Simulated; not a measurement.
# The self-interstitial O_i (4-fold void) in SnO2 (P4_2/mnm) at charge −2, part 2 of 2

How does the lattice of SnO2 (P4_2/mnm) respond to O_i (4-fold void) at charge −2, and which states lie at the filling edge? The model is a cell of 72 host atoms with 1 O put in.

Plane-wave PAW DFT, r2SCAN; relaxation and single points of a defect supercell at fixed charge in a uniform background.

So far: The starting structure; Geometry, r2SCAN.

**2. Geometry, r2SCAN (continued)**

Level of this step: plane-wave PAW DFT, r2SCAN; relaxation of all atoms of a defect supercell at fixed charge in a uniform background; PAW set soft_1.

Step by step:

```tsv
step	energy less that of the first step (eV)	largest force component (eV/Å)
1	0.0000	4.4173
2	-4.3543	2.5701
3	-6.7900	2.0319
4	-8.2438	1.0101
5	-8.4802	0.3584
6	-8.5227	0.0310
7	-8.5263	0.0852
8	-8.5274	0.0560
9	-8.5390	0.0520
10	-8.5404	0.0287
11	-8.5412	0.0072
12	-8.4400	0.8097
13	-8.5412	0.0038
```

Relaxation step 12 was tried and not accepted.

The atoms that moved most (Å, from the sites as typed, ahead of the random displacement, the mean shift of all atoms taken out):

```tsv
atom	dx	dy	dz	length
O54	-0.531	0.476	-0.204	0.742
O52	-0.357	-0.428	0.191	0.589
O15	0.279	0.255	0.100	0.391
O17	0.318	-0.213	-0.061	0.388
O73	-0.288	-0.009	-0.116	0.311
Sn14	-0.057	0.250	0.095	0.274
Sn32	-0.057	-0.247	0.050	0.258
O45	-0.196	-0.086	-0.090	0.233
```

The largest force component ends at 0.0038 eV/Å, within the tolerance of 0.02 eV/Å. The energy fell by 8.54 eV, counted from the randomly displaced start.

Neighbours of O73 at the end:

```tsv
atom	distance (Å)
Sn49	2.089
Sn14	2.212
Sn32	2.245
O54	2.379
O52	2.392
O17	2.466
O15	2.493
Sn13	2.780
O46	2.783
```

**3. Levels and charges at this geometry**

Defect states can disperse in a cell of this size, so the energy is taken again at a 2×2×2 shifted mesh, on the relaxed structure. This run also reports how far each state near the gap is spread.

The sampling is now a 2×2×2 shifted mesh.

Contents of qm2.point/input.yaml:

```yaml
crystal:
  checkpoint: "../qm2.relax.run"
  host: checkpoint
total_charge: -2
basis:
  ecutwfc: 500
  xc_grid: 2
hamiltonian:
  xc: r2scan
  pseudopotentials: { kind: paw, paw: { folder: soft_1 } }
kpoints:
  mp_grid: { grid: [2, 2, 2], shift: [0.5, 0.5, 0.5] }
scf:
  occupations: { method: fermi_dirac, width: 0.01 }
  max_iter: 80
output:
  forces: true
  eigenvalues: true
  charged_corrections:
    epsilon: [4.6, 4.6, 4.91]
    static_epsilon: [13.48, 13.48, 10.42]
    defect_position: [0.0, 0.25, 0.75]
  eigenstates: { localisation: true }
  populations: true
checkpoint:
  read: "../qm2.relax.run"
  write: "../qm2.point.run"
  compress: false
  write_wavefunctions: false
  write_every: 100000
```

Run with:

```console
dft run input.yaml --threads 4 --pin off --max-ram 15073MiB --backend cpu --events-out ev --progress --plain --runs-dir out
```

Numbers of over 12 decimals in the logs are rounded to 6 here.

Log:

```text
[...]
crystal.checkpoint: the structure is that of <dir>, a `relax` run, at its step 13: its result, under r2scan at a charge of -2 e; 73 atoms read, 0 with a starting moment; crystal.structure_sha256 for this input is
[...]
Crystal: 73 atoms, lattice volume = 869.415 Å³
Basis set: ecut = 500 eV, 22119 PW (Γ), exchange–correlation on 144×144×144 points (8 copies of the dense FFT grid, shifted against one another)
Bands: 389, of which v1, the nominal top of the filled ones, is band 316 counted from 1 (315 counted from 0)
Symmetry: 1 space group operations
[...]
k-points: 4 of 8 (time reversal used)
[...]
Stability of the state it starts from, as read at its close in the unpolarized treatment: not read negative (Ritz values of 1 − χ₀K, real part plus size of imaginary part, from 0.98 to 1.0, by its mixing steps under no symmetry)
[...]
SCF iter   5: F=-172771.986498 eV  HF=-172771.986499 eV  |F-HF|=3.01e-8  |Δ(HF+E_count)|=   7.24e-8  Δρ=2.87e-6  dr2=5.41e-8  dr2_τ=6.79e-9  ethr=1.58e-11  ⟨swp⟩=8.2  Hψ=5972  notcnv=0
SCF 1 converged in 5 iterations: F = -172771.986498 eV  dr2 = 5.41e-8
[...]
SCF converged after 5 iterations
Free energy (F): -172771.986498 eV
[...]
Internal energy: -172771.986498 eV  (E = F + TS)
E sigma→0 (E₀):  -172771.986498 eV
Fermi energy:    10.971006 eV
[...]
--- Forces (eV/Å), atoms counted from 1 ---
  atom   1  Sn    -0.00083142     0.00219308     0.00154594
  atom   2  Sn     0.00458606     0.00265832    -0.00047336
  [... 2 atoms left out ...]
  atom   5  O      0.00018852    -0.00158669     0.00168182
  [... 7 atoms left out ...]
  atom  13  Sn    -0.00016011     0.00045806    -0.00008363
  atom  14  Sn    -0.00222323    -0.00593506    -0.00501734
  atom  15  O      0.00843244     0.00307678    -0.00202265
  [... 1 atom left out ...]
  atom  17  O     -0.00236332     0.00790168    -0.00161988
  [... 14 atoms left out ...]
  atom  32  Sn     0.00298765     0.00062506     0.00447861
  [... 16 atoms left out ...]
  atom  49  Sn     0.00353746    -0.00060949    -0.00479059
  [... 2 atoms left out ...]
  atom  52  O     -0.00065124    -0.00156059     0.00729767
  [... 1 atom left out ...]
  atom  54  O      0.00231264    -0.00296603     0.00710115
  [... 18 atoms left out ...]
  atom  73  O     -0.00729261     0.00264925    -0.00390393
  max |Σ_I F_I| component: 1.79e-3 eV/Å
[...]
F Makov-Payne    = n/a  (the rows are of the electrons' constant alone; dft place-levels tells what screens the charge)
[...]
--- Band table (eV) ---
[...]
[... further k-points left out ...]
--- Löwdin populations: 73 sites ---
  site symbol       q [e]
     0     Sn     12.1643
     1     Sn     12.1732
  [... 2 atoms left out ...]
     4      O      6.8667
  [... 7 atoms left out ...]
    12     Sn     12.1790
    13     Sn     12.2030
    14      O      6.8474
  [... 1 atom left out ...]
    16      O      6.8457
  [... 14 atoms left out ...]
    31     Sn     12.2157
  [... 16 atoms left out ...]
    48     Sn     12.2147
  [... 2 atoms left out ...]
    51      O      6.8525
  [... 1 atom left out ...]
    53      O      6.8501
  [... 18 atoms left out ...]
    72      O      6.8880
  spilling = 0.005156 (of n_electrons = 632.000000)
```

It took 2.5 min on 4 threads of Arm Neoverse V2, shared host; peak memory 7.3 GiB.

The column dr2 measures how far the density is from self-consistency, as an energy; F and HF (Harris–Foulkes) agree once it is small.

Under r2SCAN at a 2×2×2 shifted mesh the largest force component on this structure is 0.01 eV/Å.

States next to the filling edge at the first k-point, on the run's own zero (eigenstates.tsv). The participation number counts the atoms that a state is spread over, of 73; bands count from 0.

```tsv
spin	band	energy (eV)	occupation	participation	largest share on	share
both	310	8.637	2.00	23.5	O35	0.12
both	311	8.762	2.00	13.4	O51	0.17
both	312	8.897	2.00	23.1	O35	0.14
both	313	9.323	2.00	4.5	O73	0.43
both	314	9.549	2.00	4.5	O73	0.35
both	315	10.044	2.00	3.2	O73	0.47
both	316	11.901	0.00	70.4	Sn67	0.02
both	317	13.402	0.00	48.8	Sn32	0.04
both	318	13.431	0.00	49.8	Sn14	0.04
both	319	13.617	0.00	69.9	Sn19	0.02
both	320	14.114	0.00	61.6	Sn31	0.03
```

Under r2SCAN at the first k-point of a 2×2×2 shifted mesh, the highest filled state is spread over 3 of 73 atoms, and the lowest empty one, 1.86 eV above it, is spread over 70 of 73 atoms.

Löwdin populations of the atoms near the centre, and their excess over far atoms of the same element, which can also hold differences between inequivalent host sites (the log counts sites from 0):

```tsv
atom	distance from the centre (Å)	electrons	excess
O73	0.31	6.888	0.016
Sn14	2.25	12.203	0.036
Sn32	2.26	12.216	0.049
O15	2.27	6.847	-0.025
O17	2.28	6.846	-0.027
Sn49	2.31	12.215	0.048
Sn13	2.47	12.179	0.012
O52	2.48	6.853	-0.020
```

From the caveats of place-levels on the r2SCAN run of this state at a 2×2×2 shifted mesh, each cut to its opening words:

- charge −2: it parts from the run at its places by a charge that spreads by about 2.5 Å along one vector (1.6 Å or more is wide), by its potential at epsilon [4.6, 4.6, [...]
- charge −2: its alignment with the host at atomic sites is doubtful: the mean over the far sites moves by -0.0574 eV from their farther parts to their nearer, more than [...]
- charge −2: its displacements don't fall off away from the defect: farther atoms stand 0.064 Å off the host's places

**4. What came out**

* charge: −2
* total moment: none, the run has no spin polarisation
* energy gained in the first finished relaxation of this state as set up: 8.54 eV, from the start as set up
* largest displacement from the places given at the start: 0.74 Å
* neighbours of O73: Sn 2.09, Sn 2.21, Sn 2.25, O 2.38, O 2.39, O 2.47, O 2.49 Å
* highest filled state at the first k-point: spread over 3 of 73 atoms
* lowest empty state at the first k-point: 1.86 eV above it, spread over 70 of 73 atoms

In words: At charge −2 the cell relaxes by 8.54 eV from its start (a figure that depends in part on that start) in its first finished relaxation; after the last one (r2SCAN) atoms stand up to 0.74 Å from the places given at the start; at the first k-point the highest filled state is spread over 3 of 73 atoms and the lowest empty one lies 1.86 eV above it. place-levels (r2SCAN) holds charge −2 at 0 μB (lowest) and 2 μB (0.85 eV over the lowest), and puts (−1/−2) at 2.30 eV (no change of the lowest state) above the valence top, with a gap of 1.80 eV. The energy fell by 8.541 eV from the randomly displaced start; against the sites as typed, O54 ends farthest off, by 0.74 Å, once the mean shift is taken out. Against a neutral run at the same places, place-levels reads the difference in charge as wide (2.49 Å where it is widest against the cell, wide from 1.65 Å); the carrier so read can be that of either run. What this leaves open: r2SCAN makes the gap too small and tends to spread out bound carriers; spin–orbit coupling, which can matter with heavy atoms, is left out.

[Logs are printed without paths, hosts, clocks, repeated set-up lines and the standing remarks that a program may print on its own settings, such as how far it seeks lower states.]

[Hosts, paths, dates, database ids (printed as entryN), source tags and the programs' standing remarks are cut or masked in the printed files.]

[A defect's name tells the site on which it was built; relaxed atoms can leave that site.]

[For some hosts the program warned that the k-mesh of the response run may be too coarse for force constants and the static dielectric constant; such warnings are not shown here.]
